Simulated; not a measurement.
# The substitutional impurity O_C in SiC (F-43m) at charge +2

Aim: the structure, spin and electronic states of O_C in SiC (F-43m) with charge +2. The model is a cell of 54 host atoms with 1 C taken out and 1 O put in.

Program: an electronic-structure code. Level of theory: plane-wave PAW DFT, r2SCAN; relaxation and single points of a defect supercell at fixed charge in a uniform background. Results are calculated unless marked as measured.

**1. Set-up**

The cell holds 54 atoms: 27 Si, 26 C and 1 O. Cell: a = 9.242 Å, b = 9.242 Å, c = 9.242 Å, α = 60.0°, β = 60.0°, γ = 60.0°. It derives from SiC (space group F-43m). Nearest the centre at fractional (0.417, 0.417, 0.417): O28 at 0.00 Å, Si29 at 1.89 Å, Si33 at 1.89 Å, Si45 at 1.89 Å, Si27 at 1.89 Å, C46 at 3.08 Å, C34 at 3.08 Å, C16 at 3.08 Å. The cell carries charge +2.

Known beforehand: the electronic dielectric constant, 7.06, and the static one, 10.43, computed on the host (DFPT, PBEsol, on the r2SCAN cell), and a cell off the functional's own equilibrium shifts the ionic part.

The cell's shortest repeat is 9.2 Å.

**2. Relaxation, r2SCAN**

Random displacements of about 0.05 Å break the site symmetry at the start, so that the relaxation can reach a distorted minimum if there is one. Forces are taken on a 2×2×2 shifted mesh. The cell holds 2 electrons fewer than the neutral one, with a uniform background that keeps it neutral on the whole.

The input, qp2.relax/input.yaml:

```yaml
crystal:
  lattice:
    - [0.0, 6.53488873, 6.53488873]
    - [6.53488873, 0.0, 6.53488873]
    - [6.53488873, 6.53488873, 0.0]
  atoms:
    - { symbol: Si, position: [0.0, 0.0, 0.0] }
    - { symbol: C, position: [0.08333333, 0.08333333, 0.08333333] }
    - { symbol: Si, position: [0.0, 0.0, 0.33333333] }
    - { symbol: C, position: [0.08333333, 0.08333333, 0.41666667] }
    - { symbol: Si, position: [0.0, 0.0, 0.66666667] }
    - { symbol: C, position: [0.08333333, 0.08333333, 0.75] }
    - { symbol: Si, position: [0.0, 0.33333333, 0.0] }
    - { symbol: C, position: [0.08333333, 0.41666667, 0.08333333] }
    - { symbol: Si, position: [0.0, 0.33333333, 0.33333333] }
    - { symbol: C, position: [0.08333333, 0.41666667, 0.41666667] }
    - { symbol: Si, position: [0.0, 0.33333333, 0.66666667] }
    - { symbol: C, position: [0.08333333, 0.41666667, 0.75] }
    - { symbol: Si, position: [0.0, 0.66666667, 0.0] }
    - { symbol: C, position: [0.08333333, 0.75, 0.08333333] }
    - { symbol: Si, position: [0.0, 0.66666667, 0.33333333] }
    - { symbol: C, position: [0.08333333, 0.75, 0.41666667] }
    - { symbol: Si, position: [0.0, 0.66666667, 0.66666667] }
    - { symbol: C, position: [0.08333333, 0.75, 0.75] }
    - { symbol: Si, position: [0.33333333, 0.0, 0.0] }
    - { symbol: C, position: [0.41666667, 0.08333333, 0.08333333] }
    - { symbol: Si, position: [0.33333333, 0.0, 0.33333333] }
    - { symbol: C, position: [0.41666667, 0.08333333, 0.41666667] }
    - { symbol: Si, position: [0.33333333, 0.0, 0.66666667] }
    - { symbol: C, position: [0.41666667, 0.08333333, 0.75] }
    - { symbol: Si, position: [0.33333333, 0.33333333, 0.0] }
    - { symbol: C, position: [0.41666667, 0.41666667, 0.08333333] }
    - { symbol: Si, position: [0.33333333, 0.33333333, 0.33333333] }
    - { symbol: O, position: [0.41666667, 0.41666667, 0.41666667] }
    - { symbol: Si, position: [0.33333333, 0.33333333, 0.66666667] }
    - { symbol: C, position: [0.41666667, 0.41666667, 0.75] }
    - { symbol: Si, position: [0.33333333, 0.66666667, 0.0] }
    - { symbol: C, position: [0.41666667, 0.75, 0.08333333] }
    - { symbol: Si, position: [0.33333333, 0.66666667, 0.33333333] }
    - { symbol: C, position: [0.41666667, 0.75, 0.41666667] }
    - { symbol: Si, position: [0.33333333, 0.66666667, 0.66666667] }
    - { symbol: C, position: [0.41666667, 0.75, 0.75] }
    - { symbol: Si, position: [0.66666667, 0.0, 0.0] }
    - { symbol: C, position: [0.75, 0.08333333, 0.08333333] }
    - { symbol: Si, position: [0.66666667, 0.0, 0.33333333] }
    - { symbol: C, position: [0.75, 0.08333333, 0.41666667] }
    - { symbol: Si, position: [0.66666667, 0.0, 0.66666667] }
    - { symbol: C, position: [0.75, 0.08333333, 0.75] }
    - { symbol: Si, position: [0.66666667, 0.33333333, 0.0] }
    - { symbol: C, position: [0.75, 0.41666667, 0.08333333] }
    - { symbol: Si, position: [0.66666667, 0.33333333, 0.33333333] }
    - { symbol: C, position: [0.75, 0.41666667, 0.41666667] }
    - { symbol: Si, position: [0.66666667, 0.33333333, 0.66666667] }
    - { symbol: C, position: [0.75, 0.41666667, 0.75] }
    - { symbol: Si, position: [0.66666667, 0.66666667, 0.0] }
    - { symbol: C, position: [0.75, 0.75, 0.08333333] }
    - { symbol: Si, position: [0.66666667, 0.66666667, 0.33333333] }
    - { symbol: C, position: [0.75, 0.75, 0.41666667] }
    - { symbol: Si, position: [0.66666667, 0.66666667, 0.66666667] }
    - { symbol: C, position: [0.75, 0.75, 0.75] }
  host:
    repeats: [3, 3, 3]
    atoms:
      - { symbol: Si, position: [0.0, 0.0, 0.0] }
      - { symbol: C, position: [0.25, 0.25, 0.25] }
total_charge: 2
basis:
  ecutwfc: 500
  xc_grid: 2
hamiltonian:
  xc: r2scan
  pseudopotentials: { kind: paw, paw: { folder: soft_1 } }
kpoints:
  mp_grid: { grid: [2, 2, 2], shift: [0.5, 0.5, 0.5] }
scf:
  occupations: { method: fixed }
  max_iter: 60
output:
  forces: true
  charged_corrections:
    epsilon: 7.06
    static_epsilon: 10.43
    defect_position: [0.416667, 0.416667, 0.416667]
relax:
  f_tol: 0.02
  max_steps: 80
  random_displacement: { amplitude: 0.05, seed: 6038 }
checkpoint:
  write: "../qp2.relax.run"
  compress: false
  write_wavefunctions: true
  write_every: 100000
```

Started as:

```
$ dft run input.yaml --threads 4 --pin off --max-ram 7536MiB --backend cpu --events-out ev --progress --plain --runs-dir out
```

Numbers of over 12 decimals in the logs are rounded to 6 here.

Output:

```text
[... repeated set-up lines and file paths are left out, and long positions are rounded to six places ...]
Engine: dft, aarch64-unknown-linux-gnu
Pseudopotentials: kind: paw
Pseudopotential: Si, paw, valence charge 4, recommended cutoff 500 eV (meta_gga), soft_1/Si.paw
Pseudopotential: C, paw, valence charge 4, recommended cutoff 500 eV (meta_gga), soft_1/C.paw
Pseudopotential: O, paw, valence charge 6, recommended cutoff 500 eV (meta_gga), soft_1/O.paw
Functional definition: r2SCAN
  parameter k0 = 0.174
  parameter k1 = 0.065
  parameter a1 = 4.9479
  exchange = r2scan_x(k0 = k0, k1 = k1, a1 = a1)
  correlation = r2scan_c
Crystal: 54 atoms, lattice volume = 558.142 Å³
Basis set: ecut = 500 eV, 14163 PW (Γ), exchange–correlation on 144×144×144 points (8 copies of the dense FFT grid, shifted against one another)
Bands: 162, of which v1, the nominal top of the filled ones, is band 108 counted from 1 (107 counted from 0)
Symmetry: 1 space group operations
k-points: 4 of 8 (time reversal used)
Non-local potential: Si, projectors of the file, l = 0: 2, l = 1: 2, l = 2: 1
Non-local potential: C, projectors of the file, l = 0: 2, l = 1: 2, l = 2: 1
Non-local potential: O, projectors of the file, l = 0: 2, l = 1: 2, l = 2: 1
PAW form: soft (Blöchl's): semilocal exchange-correlation on the pseudo side does not see the compensation charge
PAW frozen core: Si, regenerated for the run's functional (the file was generated under x = pbe(κ = 0.804, μ = 0.219515), c = pbe(β = 0.066725))
PAW frozen core: C, regenerated for the run's functional (the file was generated under x = pbe(κ = 0.804, μ = 0.219515), c = pbe(β = 0.066725))
PAW frozen core: O, regenerated for the run's functional (the file was generated under x = pbe(κ = 0.804, μ = 0.219515), c = pbe(β = 0.066725))
PAW one-centre angular grid: Si, 302 points (default); XC on 160 Gauss nodes
PAW one-centre angular grid: C, 302 points (default); XC on 219 of its mesh's 2255 points in the sphere
PAW one-centre angular grid: O, 302 points (default); XC on 160 Gauss nodes
Initial density: superposition of atomic densities (chi_scale 0.1, normalization cell, long waves kept (reshape's long-wave potential 0.36 eV rms))
Initial wavefunctions: pseudopotential atomic-orbital guess
Functional: x = r2scan, c = r2scan; τ floored in thin density (d = 2e-4 eV/Å³)
SCF iter   1: F=—  HF=-24442.302228 eV  |F-HF|=—  |Δ(HF+E_count)|=         —  Δρ=1.43e-1  dr2=1.64e2  dr2_τ=1.45e1  ethr=3.10e-3  ⟨swp⟩=5.0  Hψ=2269  notcnv=0  defer=204
preconditioner: auto → Resta (q_TF=auto, 2.329 Å⁻¹)  ε∞=3.9  [insulator: Δε(μ)=3.572 eV  Ē_g=13.681 eV  n_scr=112 (ndim 8)  ℏωp=23.1 eV  f_vac=0.000  ε∞_Penn≈3.9]
SCF iter   2: F=—  HF=-24400.918066 eV  |F-HF|=—  |Δ(HF+E_count)|=    4.14e1  Δρ=5.37e-2  dr2=1.75e1  dr2_τ=1.99e0  ethr=3.10e-3  ⟨swp⟩=5.0  Hψ=1551  notcnv=0  defer=204
SCF iter   3: F=—  HF=-24400.422669 eV  |F-HF|=—  |Δ(HF+E_count)|=   4.95e-1  Δρ=2.22e-2  dr2=2.23e0  dr2_τ=1.58e-1  ethr=3.10e-3  ⟨swp⟩=3.0  Hψ=1145  notcnv=0  defer=205
SCF iter   4: F=—  HF=-24400.597316 eV  |F-HF|=—  |Δ(HF+E_count)|=   1.75e-1  Δρ=9.89e-3  dr2=3.81e-1  dr2_τ=5.14e-2  ethr=1.03e-3  ⟨swp⟩=3.0  Hψ=923  notcnv=0  defer=204
SCF iter   5: F=—  HF=-24400.581133 eV  |F-HF|=—  |Δ(HF+E_count)|=   1.62e-2  Δρ=1.39e-3  dr2=7.38e-3  dr2_τ=5.89e-4  ethr=1.77e-4  ⟨swp⟩=3.0  Hψ=1126  notcnv=0  defer=208
SCF iter   6: F=—  HF=-24400.584398 eV  |F-HF|=—  |Δ(HF+E_count)|=   3.27e-3  Δρ=3.92e-4  dr2=6.55e-4  dr2_τ=3.06e-5  ethr=3.41e-6  ⟨swp⟩=2.0  Hψ=933  notcnv=0  defer=208
SCF iter   7: F=—  HF=-24400.584688 eV  |F-HF|=—  |Δ(HF+E_count)|=   2.89e-4  Δρ=6.29e-5  dr2=1.69e-5  dr2_τ=1.71e-6  ethr=3.03e-7  ⟨swp⟩=2.2  Hψ=867  notcnv=0  defer=208
SCF iter   8: F=-24400.584691 eV  HF=-24400.584692 eV  |F-HF|=1.48e-6  |Δ(HF+E_count)|=   4.70e-6  Δρ=2.01e-5  dr2=2.66e-6  dr2_τ=3.58e-7  ethr=4.63e-9  ⟨swp⟩=5.0  Hψ=2142  notcnv=0
SCF 1 converged in 8 iterations: F = -24400.584691 eV  dr2 = 2.66e-6
  greatest PAW one-centre occupation: 0.869 electrons in one spin orbital (limit 2), on the O atom at site 27 (counted from 0), in its partial waves of l = 0
relax step   1: F+E_penalty+E_count = -24400.58469074 eV  Δ(F+E_penalty+E_count) = +0.000e0 eV  max|allowed force component| = 2.868e0 eV/Å  Δτ_max = 0.0000 Å  (8 SCF iters, dr2 threshold 1.00e-5 eV, accepted)
[... the SCF cycles and remarks between the steps are left out from here to the last step ...]
relax step   2: F+E_penalty+E_count = -24402.71160732 eV  Δ(F+E_penalty+E_count) = -2.127e0 eV  max|allowed force component| = 1.217e0 eV/Å  Δτ_max = 0.1079 Å  (6 SCF iters, dr2 threshold 1.00e-4 eV, accepted)
relax step   3: F+E_penalty+E_count = -24403.34054335 eV  Δ(F+E_penalty+E_count) = -6.289e-1 eV  max|allowed force component| = 4.677e-2 eV/Å  Δτ_max = 0.0688 Å  (6 SCF iters, dr2 threshold 9.25e-5 eV, accepted)
relax step   4: F+E_penalty+E_count = -24403.34054389 eV  Δ(F+E_penalty+E_count) = -5.405e-7 eV  max|allowed force component| = 4.696e-2 eV/Å  Δτ_max = 0.0000 Å  (4 SCF iters, accepted)
SCF iter   1: F=—  HF=-24403.341283 eV  |F-HF|=—  |Δ(HF+E_count)|=         —  Δρ=2.53e-4  dr2=3.50e-4  dr2_τ=1.19e-3  ethr=5.71e-6  ⟨swp⟩=5.0  Hψ=1298  notcnv=0  defer=207
SCF iter   2: F=—  HF=-24403.341379 eV  |F-HF|=—  |Δ(HF+E_count)|=   9.59e-5  Δρ=1.37e-4  dr2=8.94e-5  dr2_τ=1.97e-6  ethr=1.62e-7  ⟨swp⟩=2.0  Hψ=1099  notcnv=0  defer=207
SCF iter   3: F=—  HF=-24403.341156 eV  |F-HF|=—  |Δ(HF+E_count)|=   2.23e-4  Δρ=3.49e-5  dr2=5.18e-6  dr2_τ=7.21e-7  ethr=4.14e-8  ⟨swp⟩=2.0  Hψ=883  notcnv=0  defer=207
SCF iter   4: F=—  HF=-24403.341157 eV  |F-HF|=—  |Δ(HF+E_count)|=   3.55e-7  Δρ=1.69e-5  dr2=1.07e-6  dr2_τ=1.38e-7  ethr=2.40e-9  ⟨swp⟩=3.0  Hψ=965  notcnv=0  defer=207
SCF iter   5: F=-24403.341157 eV  HF=-24403.341157 eV  |F-HF|=2.70e-8  |Δ(HF+E_count)|=   3.87e-8  Δρ=3.74e-6  dr2=6.06e-8  dr2_τ=6.11e-9  ethr=4.63e-11  ⟨swp⟩=4.0  Hψ=2459  notcnv=0
SCF 5 converged in 5 iterations: F = -24403.341157 eV  dr2 = 6.06e-8
relax step   5: F+E_penalty+E_count = -24403.34115688 eV  Δ(F+E_penalty+E_count) = -6.130e-4 eV  max|allowed force component| = 9.484e-3 eV/Å  Δτ_max = 0.0057 Å  (5 SCF iters, accepted)
NSCF: frozen V_eff on 4 k-points
the band table was solved once a step of the walk had ended and its energy, with any forces and stress, was formed, with the checks that follow a solve (3893 applications of the Hamiltonian). They found nothing against the state; [...]
iter 1 solved again at ethr=2.81e-11 eV; its pass at ethr=3.10e-3 eV (dr2=6.07e-8 eV) is discarded
SCF iter   1: F=—  HF=-24403.341157 eV  |F-HF|=—  |Δ(HF+E_count)|=         —  Δρ=3.74e-6  dr2=6.07e-8  dr2_τ=6.12e-9  ethr=2.81e-11  ⟨swp⟩=1.0  Hψ=1812  notcnv=0
SCF iter   2: F=-24403.341157 eV  HF=-24403.341157 eV  |F-HF|=1.39e-8  |Δ(HF+E_count)|=   2.12e-8  Δρ=2.32e-6  dr2=2.34e-8  dr2_τ=7.11e-10  ethr=2.81e-11  ⟨swp⟩=4.0  Hψ=1541  notcnv=0
SCF 6 converged in 2 iterations: F = -24403.341157 eV  dr2 = 2.34e-8
NSCF: frozen V_eff on 4 k-points
the band table was solved once a step of the walk had ended and its energy, with any forces and stress, was formed, with the checks that follow a solve (2431 applications of the Hamiltonian). They found nothing against the state; [...]
SCF converged after 2 iterations
Free energy (F): -24403.341157 eV
Harris-Foulkes:  -24403.341157 eV  (|F-HF|=1.39e-8)
Internal energy: -24403.341157 eV  (E = F + TS)
E sigma→0 (E₀):  -24403.341157 eV
Fermi energy:    9.237464 eV
--- Per-component energies (eV) ---
  E_band       = 652.542333
  E_kinetic    = 3656.557443
  E_local      = -2857.470757  (includes V_loc(G=0)·N_el)
  E_nonlocal   = 1207.880553
  E_hartree    = 985.407235
  E_xc         = -2740.458091
  E_vxc        = -3187.275616  (∫ρ·V_xc dr)
  E_paw        = -16798.415526  (= ΣΔE_a)
  E_vpaw       = -287.629361  (= ΣTr[D̂ρ^β])
  E_aug_tail   = 0.000648  (compensation charges beyond the density's cutoff)
  E_vtau       = 149.664845  (kinetic-family band-sum trace: ∫τ·v_τ [+ j·A + Jᵃ·Aᵃ] dr)
  E_ewald      = -7854.102907
  E_core_change = -2.739756  (= ΣΔE_core)
  E_smearing   = -0.000000  (= −TS)
  E_closure    = -0.000000  (closes the sum)
  E_deformation_potential = 36.071730  (in the stress; not in F)
  Σ components = -24403.341157   (vs F -24403.341157, Δ=0.00e0)
--- Forces (eV/Å), atoms counted from 1 ---
  atom   1  Si     0.00029163     0.00178859     0.00011302
  atom   2  C      0.00147237    -0.00106406     0.00087906
  [... 9 atoms left out ...]
  atom  12  C      0.00163799    -0.00041178     0.00245971
  [... 3 atoms left out ...]
  atom  16  C      0.00433104    -0.00169126     0.00134697
  [... 10 atoms left out ...]
  atom  27  Si    -0.00391563    -0.00180351    -0.00517056
  atom  28  O     -0.00944083    -0.00106047    -0.00665722
  atom  29  Si    -0.00306071    -0.00035039    -0.00084763
  atom  30  C      0.00364029     0.00210965    -0.00037527
  [... 2 atoms left out ...]
  atom  33  Si    -0.00389094     0.00001448    -0.00342900
  atom  34  C      0.00476749    -0.00073332     0.00353420
  [... 10 atoms left out ...]
  atom  45  Si    -0.00360498    -0.00033043    -0.00348051
  atom  46  C      0.00315097     0.00097725     0.00203144
  [... 8 atoms left out ...]
  max |Σ_I F_I| component: 2.35e-3 eV/Å
--- Charged-cell corrections in eV (Makov–Payne, q = +2.000 e, ε = 10.430) ---
  F (periodic)     = -24403.341157  (uncorrected; the corrections below are reported, never added to it)
  E_corr1          = +0.968625  (monopole, q²α_M/2εL)
  F Makov-Payne    = -24402.372532  (F + E_corr1; no measured alignment; for a localised charge, not one spread in a band: unchecked)
  no potential alignment in this run, which stands beside a crystal: run the host's input off dft write-host-input, and read the two finished runs by dft place-levels (neither reads a slab, a wire or a sheet, whose cell leaves a vacuum)
--- Band table (eV) ---
  k-point 0: bands = ["-12.7203", "-6.5240", "-5.4931", "-4.9127", [... 154 left out ...] "17.9125", "17.9129", "18.1672", "18.1771"]
  k-point 1: bands = ["-12.7202", "-6.1890", "-5.8294", "-5.4614", [... 154 left out ...] "17.8607", "17.9381", "18.0048", "18.0532"]
  [... further k-points left out ...]
--- Relaxed structure (5 steps of the walk, 5 accepted, 0 SCFs on fresh bases) ---
  F+E_penalty+E_count = -24403.34115688 eV   max|allowed force component| = 9.484e-3 eV/Å
  atoms:
    - { symbol: Si, position: [-0.000147, -0.000170, -0.000955] }
    - { symbol: C, position: [0.083368, 0.083353, 0.082562] }
    [... 9 atoms left out ...]
    - { symbol: C, position: [0.084290, 0.417531, 0.747050] }
    [... 3 atoms left out ...]
    - { symbol: C, position: [0.084310, 0.747819, 0.416747] }
    [... 10 atoms left out ...]
    - { symbol: Si, position: [0.328213, 0.328237, 0.327403] }
    - { symbol: O, position: [0.416786, 0.416950, 0.416030] }
    - { symbol: Si, position: [0.328235, 0.328260, 0.681740] }
    - { symbol: C, position: [0.417589, 0.417569, 0.747050] }
    [... 2 atoms left out ...]
    - { symbol: Si, position: [0.328246, 0.682571, 0.327436] }
    - { symbol: C, position: [0.417591, 0.747846, 0.416779] }
    [... 10 atoms left out ...]
    - { symbol: Si, position: [0.682555, 0.328273, 0.327429] }
    - { symbol: C, position: [0.747880, 0.417564, 0.416774] }
    [... 8 atoms left out ...]
```

Elapsed: 1.9 min, on 4 threads of Arm Neoverse V2, shared host; peak memory 2.6 GiB.

Step by step:

```csv
step,energy less that of the first step (eV),largest force component (eV/Å)
1,0.0000,2.8683
2,-2.1269,1.2166
3,-2.7559,0.0468
4,-2.7559,0.0470
5,-2.7565,0.0095
```

The atoms that moved most (Å, from the sites as typed, ahead of the random displacement, the mean shift of all atoms taken out):

```csv
atom,dx,dy,dz,length
Si27,-0.069,-0.069,-0.069,0.119
Si33,0.069,-0.068,0.069,0.119
Si45,-0.068,0.069,0.069,0.119
Si29,0.069,0.069,-0.068,0.119
C16,-0.010,0.010,-0.010,0.018
C44,0.010,-0.010,-0.010,0.017
C22,0.010,0.010,0.010,0.017
C40,0.010,-0.010,-0.010,0.017
```

The largest force component ends at 0.0095 eV/Å, within the tolerance of 0.02 eV/Å. The energy fell by 2.76 eV, counted from the randomly displaced start.

Neighbours of O28 at the end:

```csv
atom,distance (Å)
Si33,2.004
Si29,2.005
Si45,2.005
Si27,2.007
C16,3.065
C34,3.065
C32,3.066
C30,3.066
C12,3.066
C46,3.066
C44,3.066
C24,3.067
C10,3.067
C40,3.067
C26,3.067
C22,3.067
```

(Part 1 of 2 ends here.)

[Logs are printed without paths, hosts, clocks, repeated set-up lines and the standing remarks that a program may print on its own settings, such as how far it seeks lower states.]

[Hosts, paths, dates, database ids (printed as entryN), source tags and the programs' standing remarks are cut or masked in the printed files.]

[A defect's name tells the site on which it was built; relaxed atoms can leave that site.]

[For some hosts the program warned that the k-mesh of the response run may be too coarse for force constants and the static dielectric constant; such warnings are not shown here.]
